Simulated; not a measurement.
# The (100) face of fcc Pt (8-atom slab): surface electronic structure, part 2 of 2

Wanted: the bands by layer, the work function or ionisation potential, and valence spectra of the (100) face of fcc Pt (8-atom slab).

DFT, PBE, plane-wave PAW, default files, scalar-relativistic (the session's first sound run).

So far: Starting point; Layer-resolved bands, DOS and potential.

### Step 2. Layer-resolved bands, DOS and potential (continued)

Shapes are the site's partial DOS without matrix elements, which overweights lines from ligand s bands. The intensity, Pt L-beta5 by emission energy less the core level's binding energy, zero at the Fermi level; read off at these points:

```tsv
emission energy less the core level's binding energy (eV)	intensity, Pt L-beta5 (% of the unpolarised maximum)
-11.50	14.2
-11.25	15.1
-11.00	16.1
-10.75	17.2
-10.50	18.4
-10.25	19.7
-10.00	21.1
-9.75	22.7
-9.50	24.5
-9.25	26.4
-9.00	28.5
-8.75	30.9
-8.50	33.5
-8.25	36.3
-8.00	39.4
-7.75	42.8
-7.50	46.4
-7.25	50.2
-7.00	54.2
-6.75	58.3
-6.50	62.5
-6.25	66.7
-6.00	70.9
-5.75	74.9
-5.50	78.8
-5.25	82.4
-5.00	85.9
-4.75	89.0
-4.50	91.8
-4.25	94.2
-4.00	96.2
-3.75	97.8
-3.50	99.0
-3.25	99.7
-3.00	100.0
-2.75	99.8
-2.50	99.1
-2.25	98.0
-2.00	96.4
-1.75	94.4
-1.50	91.9
-1.25	89.0
-1.00	85.7
-0.75	81.9
-0.50	77.9
-0.25	73.6
0.00	69.0
0.25	64.4
0.50	59.8
0.75	55.3
1.00	51.0
1.25	47.0
```

Sums over each group's atoms; left-over states aren't shared out by site. Site centres, by row:

```tsv
group	element	shell	occupied states	centre of occupied part (eV)	centre up to the window's top (eV)
layer 1	Pt	6s	0.9664	-4.231	-3.332
layer 1	Pt	5d	8.931	-2.514	-2.288
layer 2	Pt	6s	0.9138	-5.964	-5.121
layer 2	Pt	5d	8.879	-3.292	-2.997
layer 3	Pt	6s	0.9347	-5.847	-5.136
layer 3	Pt	5d	8.884	-3.282	-2.995
middle	Pt	6s	1.865	-5.907	-5.196
middle	Pt	5d	17.78	-3.314	-3.029
other layers	Pt	6s	2.815	-5.33	-4.48
other layers	Pt	5d	26.69	-3.028	-2.76
```

Window up to 1.4 eV. Shell moments, by row:

```tsv
element	shell	occupied states an atom	centre of occupied part (eV)	rms width of occupied part (eV)	centre up to the window's top (eV)	rms width up to the window's top (eV)
Pt	6s	0.9368	-5.474	2.406	-4.653	3.087
Pt	6p*	0.1649	-3.09	1.802	-2.226	2.298
Pt	5d	8.895	-3.1	1.884	-2.827	2.038
```

The spectra weight each projected shell by its atomic cross section (Dirac–Hartree–Slater) and angular factor, for unpolarised light with the analyser at 54.7° from the beam. Broadening, on top of any smearing of the DOS itself: a Gaussian of 0.2 eV and a Lorentzian of 0.1 eV plus 0 times the binding energy (full widths), Fermi edge at 300 K. Each atom is damped by exp[−depth/(λ cos θ)], θ = 0° from the normal, λ from the universal curve. Curves are cut 10 eV under the photon energy, above any shell that the free atom's threshold puts out of reach, or at the lower edge of the window: 11.2 eV at 21.2 eV, 11.7 eV at 150 eV, 11.7 eV at 600 eV, 11.7 eV at 1486.7 eV and 11.7 eV at 5414.7 eV. A star in tables and legends marks shells that hold the states left over by the projection (1.4 % of the filled ones), a stand-in for orbitals that the files don't project on. Dipole terms alone, which is rough above 3 keV; no background, satellites or final-state effects.

Share of each shell in the spectrum's area (%), by photon energy:

```tsv
shell	21.2 eV	150 eV	600 eV	1486.7 eV	5414.7 eV
Pt 6s	0.2	2.7	1.4	1.2	2.7
Pt 5d	99.7	97.2	98.5	98.7	97.1
```

Cross sections used, in Mb an electron:

```tsv
shell	21.2 eV	150 eV	600 eV	1486.7 eV	5414.7 eV
Pt 6s	0.067	0.0059	0.0011	2.6e-4	2.9e-5
Pt 5d	3.6	0.023	0.0076	0.0022	1.1e-4
```

Regions along c: top from 17.4 to 24.3 Å, middle from 10.4 to 16.3 Å.

States with weight above 0.08 nearest the zero at (½,0) of the zone, within the window kept, -7.9 to 1.6 eV (levels that the program groups as degenerate share a row):

```tsv
E (eV)	weight, total	weight, top	weight, middle
-1.69	2.00	0.27	1.07
-1.15	2.00	0.67	0.50
-1.03	2.00	0.61	0.57
-0.43	2.00	0.72	0.42
-0.09	2.00	0.41	0.86
-0.06	2.00	0.44	0.83
0.56	2.00	0.00	1.99
0.58	2.00	0.99	0.01
0.58	2.00	0.00	0.91
1.10	2.00	1.00	0.00
```

States with weight above 0.08 nearest the zero at Γ of the zone, within the window kept, -7.9 to 1.6 eV (levels that the program groups as degenerate share a row):

```tsv
E (eV)	weight, total	weight, top	weight, middle
-1.04	1.00	0.32	0.32
-0.72	1.00	0.24	0.39
-0.52	2.00	0.57	0.78
-0.45	1.00	0.15	0.39
-0.36	1.00	0.25	0.45
-0.14	1.00	0.10	0.68
0.06	2.00	0.78	0.26
0.10	1.00	0.46	0.04
0.12	1.00	0.41	0.12
0.38	2.00	0.41	0.90
```

States with weight above 0.08 nearest the zero at (0,½) of the zone, within the window kept, -7.9 to 1.6 eV (levels that the program groups as degenerate share a row):

```tsv
E (eV)	weight, total	weight, top	weight, middle
-2.81	2.00	0.62	0.53
-2.24	2.00	0.61	0.53
-1.77	2.00	0.53	0.78
-1.29	2.00	0.29	0.95
-0.68	2.00	0.55	0.76
-0.44	2.00	0.55	0.63
-0.26	2.00	0.69	0.45
-0.02	2.00	0.55	0.66
0.53	2.00	0.50	0.66
1.43	2.00	0.47	0.99
```

States with weight above 0.08 nearest the zero at (½,½) of the zone, within the window kept, -7.9 to 1.6 eV (levels that the program groups as degenerate share a row):

```tsv
E (eV)	weight, total	weight, top	weight, middle
-2.81	2.00	0.62	0.53
-2.24	2.00	0.61	0.53
-1.77	2.00	0.53	0.78
-1.29	2.00	0.29	0.95
-0.68	2.00	0.55	0.76
-0.44	2.00	0.55	0.63
-0.26	2.00	0.69	0.45
-0.02	2.00	0.55	0.66
0.53	2.00	0.50	0.66
1.43	2.00	0.47	0.99
```

The largest force component on a free atom is 0.031 eV/Å, a little over the usual target of 0.03 eV/Å. At the Fermi level the DOS is 16.00 states/eV a cell, and on the broadened curves Pt 5d holds 96 % of the total there.

### Step 3. With spin–orbit coupling

This step: DFT, PBE, plane-wave PAW, default files, with spin-orbit coupling.

Spin–orbit coupling splits and shifts levels of heavy atoms, so the bands are solved again with spinors.

Input file input.yaml:

```yaml
crystal:
  lattice:
    - [2.7731313745, 0.0, 0.0]
    - [-2.7731313745, 2.7731313745, 0.0]
    - [0.0, 0.0, 26.7263]
  atoms:
    - { symbol: Pt, position: [1.0, 1.0, 0.7611340344] }
    - { symbol: Pt, position: [1.0, 0.5, 0.6875411275] }
    - { symbol: Pt, position: [1.0, 1.0, 0.6122830792] }
    - { symbol: Pt, position: [1.0, 0.5, 0.536684839] }
    - { symbol: Pt, position: [1.0, 1.0, 0.463315161] }
    - { symbol: Pt, position: [1.0, 0.5, 0.3877169208] }
    - { symbol: Pt, position: [1.0, 1.0, 0.3124588725] }
    - { symbol: Pt, position: [1.0, 0.5, 0.2388659656] }
kpoints:
  mp_grid: { grid: [18, 18, 1] }
  band_path:
    path:
      - [[0.5, 0.0, 0.0], [0.0, 0.0, 0.0], [0.0, 0.5, 0.0]]
      - [[0.5, 0.5, 0.0], [0.0, 0.0, 0.0], [0.5, -0.5, 0.0]]
    npoints: 15
scf:
  occupations: { method: fermi_dirac, width: 0.05 }
  n_extra_bands: 18
hamiltonian:
  xc: pbe
  pseudopotentials: { kind: paw_fr }
output:
  forces: true
  write_potential: true
  volumetric_format: []
  fatbands: true
magnetization:
  noncollinear: true
  spin_orbit: true
```

The run is started by

```sh
> dft run input.yaml --threads 8 --pin off --max-ram 20480MiB --backend cpu --events-out ev --progress --plain --runs-dir out
```

Numbers of over 12 decimals in the logs are rounded to 6 here.

Log:

```text
[...]
non-collinear run that drives no moment, with spin-orbit: no starting moment large enough to seed its density (crystal.atoms[].spin), no starting occupations that ask for one, no magnetisation constraint and no magnetic field, so the semilocal B_xc is pinned to zero
Crystal: 8 atoms, lattice volume = 205.532 Å³
Basis set: ecut = 420 eV, 4101 PW (Γ), exchange–correlation on 40×54×360 points (8 copies of the dense FFT grid, shifted against one another)
Bands: 162, of which v1, the nominal top of the filled ones, is band 144 counted from 1 (143 counted from 0)
Symmetry: 16 space group operations + 16 with time reversal
[...]
k-points: 55 of 324
Projection manifold: j_resolved (fully-relativistic pseudo-atomic orbitals)
[...]
SCF iter   1: F=—  HF=-100462.271498 eV  |F-HF|=—  |Δ(HF+E_count)|=         —  Δρ=6.87e-2  dr2=1.75e1  dr2_m=0.00e0 (ungated)  ethr=3.10e-3  |M|=0.00e0 ∫|m|=0.00e0 μB  |m|>n=0.0e0 m-floor=0.0e0 τ_xc=0.0e0  β_m=1.00  ⟨swp⟩=9.1  Hψ=22992  notcnv=0  defer=60
[...]
spin=Noncollinear: LDOS preconditioning applied to the charge; magnetization (m_x, m_y, m_z) channels mix plain (no charge-response kernel on spin).
SCF iter   2: F=—  HF=-100461.357056 eV  |F-HF|=—  |Δ(HF+E_count)|=   9.14e-1  Δρ=5.36e-2  dr2=7.02e0  dr2_m=0.00e0 (ungated)  ethr=3.10e-3  |M|=0.00e0 ∫|m|=0.00e0 μB  |m|>n=0.0e0 m-floor=0.0e0 τ_xc=0.0e0  β_m=0.79  ⟨swp⟩=3.0  Hψ=11192  notcnv=0  defer=264
[...]
SCF iter  12: F=-100459.488106 eV  HF=-100459.488106 eV  |F-HF|=1.28e-8  |Δ(HF+E_count)|=   2.25e-8  Δρ=2.07e-6  dr2=2.56e-8  dr2_m=0.00e0 (ungated)  ethr=6.94e-11  |M|=0.00e0 ∫|m|=0.00e0 μB  |m|>n=0.0e0 m-floor=0.0e0 τ_xc=0.0e0  ⟨swp⟩=15.7  Hψ=38916  notcnv=0
SCF 1 converged in 12 iterations: F = -100459.488106 eV  dr2 = 2.56e-8
[...]
NSCF: frozen V_eff on 62 k-points
[...]
SCF converged after 12 iterations
Magnetization: |M| = 0.0000 μB,  M = (+0.0000, +0.0000, +0.0000) μB
Absolute magnetization: 0.0000 μB (∫|m|)
  site 0: m = (+0.0000, +0.0000, +0.0000) μB, |m| = 0.0000 μB  (R = 1.14 Å)
  site 1: m = (+0.0000, +0.0000, +0.0000) μB, |m| = 0.0000 μB  (R = 1.14 Å)
  site 2: m = (+0.0000, +0.0000, +0.0000) μB, |m| = 0.0000 μB  (R = 1.14 Å)
  site 3: m = (+0.0000, +0.0000, +0.0000) μB, |m| = 0.0000 μB  (R = 1.14 Å)
  site 4: m = (+0.0000, +0.0000, +0.0000) μB, |m| = 0.0000 μB  (R = 1.14 Å)
  site 5: m = (+0.0000, +0.0000, +0.0000) μB, |m| = 0.0000 μB  (R = 1.14 Å)
  site 6: m = (+0.0000, +0.0000, +0.0000) μB, |m| = 0.0000 μB  (R = 1.14 Å)
  site 7: m = (+0.0000, +0.0000, +0.0000) μB, |m| = 0.0000 μB  (R = 1.14 Å)
Free energy (F): -100459.488106 eV
[...]
Internal energy: -100459.373662 eV  (E = F + TS)
E sigma→0 (E₀):  -100459.430884 eV
Entropy (-TS):   -0.114443 eV (-14.305 meV/atom)
Fermi energy:    11.432736 eV
[...]
--- Forces (eV/Å), atoms counted from 1 ---
  atom   1  Pt     0.00000000     0.00000000     0.03744072
  atom   2  Pt     0.00000000     0.00000000     0.02078294
  atom   3  Pt     0.00000000     0.00000000    -0.01599743
  atom   4  Pt    -0.00000000     0.00000000     0.38134131
  atom   5  Pt    -0.00000000     0.00000000    -0.38134131
  atom   6  Pt     0.00000000     0.00000000     0.01599743
  atom   7  Pt     0.00000000     0.00000000    -0.02078294
  atom   8  Pt     0.00000000     0.00000000    -0.03744072
  max |Σ_I F_I| component: 1.39e-17 eV/Å
--- Band table (eV; the first three rows and the last of 55) ---
  k-point 0: bands = [... 140 lower, 10.8598, 10.8598, 11.0513, 11.0513, 11.2003, 11.2003, 11.2566, 11.2566, ... 14 higher]
  k-point 1: bands = [... 140 lower, 10.8904, 10.8904, 10.9851, 10.9851, 11.0826, 11.0826, 11.1477, 11.1477, ... 14 higher]
  k-point 2: bands = [... 140 lower, 10.7256, 10.7256, 10.9817, 10.9817, 11.0156, 11.0156, 11.1044, 11.1044, ... 14 higher]
  k-point 54: bands = [... 140 lower, 12.5364, 12.5364, 12.5364, 12.5364, 13.7190, 13.7190, 13.7190, 13.7190, ... 14 higher]
```

It took 2.2 min on 8 threads of Intel Xeon at 2.80GHz (Skylake/Cascade Lake), shared host; peak memory 4.6 GiB.

This step gave:

```yaml
free_energy: -100459.4881 eV
energy_at_zero_smearing: -100459.4309 eV
smearing_term_ts: 0.1144 eV
fermi_energy: 11.43 eV
work_function_upper_face: 5.617 eV
work_function_lower_face: 5.617 eV
```

Electronic bands along the path, in eV, zero at the Fermi level; # counts the bands kept:

```tsv
point	#43	#44	#49	#50	#53	#54	#55	#56
(½,0)	0.81	0.81	1.10	1.10	2.29	2.29	3.68	3.68
0.47 of the way	-1.24	-1.24	-0.32	-0.32	0.26	0.26	0.37	0.37
Γ	-0.71	-0.71	-0.38	-0.38	-0.18	-0.18	-0.09	-0.09
0.47 of the way	-1.16	-1.16	-0.49	-0.49	0.01	0.01	0.07	0.07
(0,½)	-0.29	-0.29	-0.05	-0.05	0.50	0.50	1.36	1.36
jump to (½,½)	-0.29	-0.29	-0.05	-0.05	0.50	0.50	1.36	1.36
0.53 of the way	-0.06	-0.06	0.10	0.10	1.94	1.94	2.49	2.49
Γ	-0.71	-0.71	-0.38	-0.38	-0.18	-0.18	-0.09	-0.09
0.47 of the way	-1.16	-1.16	-0.49	-0.49	0.01	0.01	0.07	0.07
(½,−½)	-0.29	-0.29	-0.05	-0.05	0.50	0.50	1.36	1.36
```

The two runs compared:

```tsv
quantity	this run	base run	difference
work function, upper face (eV)	5.6172	5.6945	-0.0773
work function, lower face (eV)	5.6172	5.6945	-0.0773
```

The two runs differ clearly in the work function, upper face: 5.62 eV against 5.69 eV.

### Step 4. Summary of results

```yaml
work_function: 5.69 eV
pt_5d_centre_of_the_filled_part_above_minus_10_ev_from_the_plotted_curve_middle: -3.37 eV
pt_5d_centre_of_the_filled_part_above_minus_10_ev_from_the_plotted_curve_layer_1: -2.56 eV
pt_5d_centre_of_the_filled_part_above_minus_10_ev_from_the_plotted_curve_layer_3: -3.34 eV
```

**Reading.** The Fermi level of the (100) face of fcc Pt (8-atom slab) lies 5.69 eV below the vacuum. Only the strongest levels a point were stored, too few to count surface states. At 21.2 eV the valence spectrum has its highest listed peaks within 10.8 eV at 0.2 eV (Pt 5d), 1.1 eV (Pt 5d), 1.9 eV (Pt 5d), 3.4 eV (Pt 5d) and 4.4 eV (Pt 5d). At 1486.7 eV the valence spectrum has its highest listed peaks within 11.2 eV at 0.2 eV (Pt 5d), 1.1 eV (Pt 5d), 1.9 eV (Pt 5d), 3.4 eV (Pt 5d) and 4.4 eV (Pt 5d). The shell named is the one with most of the intensity, cross sections included, not always the one with most states there. With spin-orbit coupling on, the work function moves from 5.69 to 5.62 eV. Small or evenly spaced maxima in the DOS and spectra can be ripples of the k-mesh or the slab's few quantum-well levels. The slab's own atoms span 14.0 Å, so bulk bands appear as a few quantum-well levels, and states of the two faces can mix.

[Logs are printed without paths, hosts, clocks, repeated set-up lines and the standing remarks that a program may print on its own settings, such as how far it seeks lower states.]

[Hosts, paths, dates, database ids (printed as entryN), source tags and the programs' standing remarks are cut or masked in the printed files.]

[Maps of the electrostatic potential energy from the program leave out the sawtooth potential of an applied field or a dipole correction, so their vacuum need not be flat; work functions include it.]
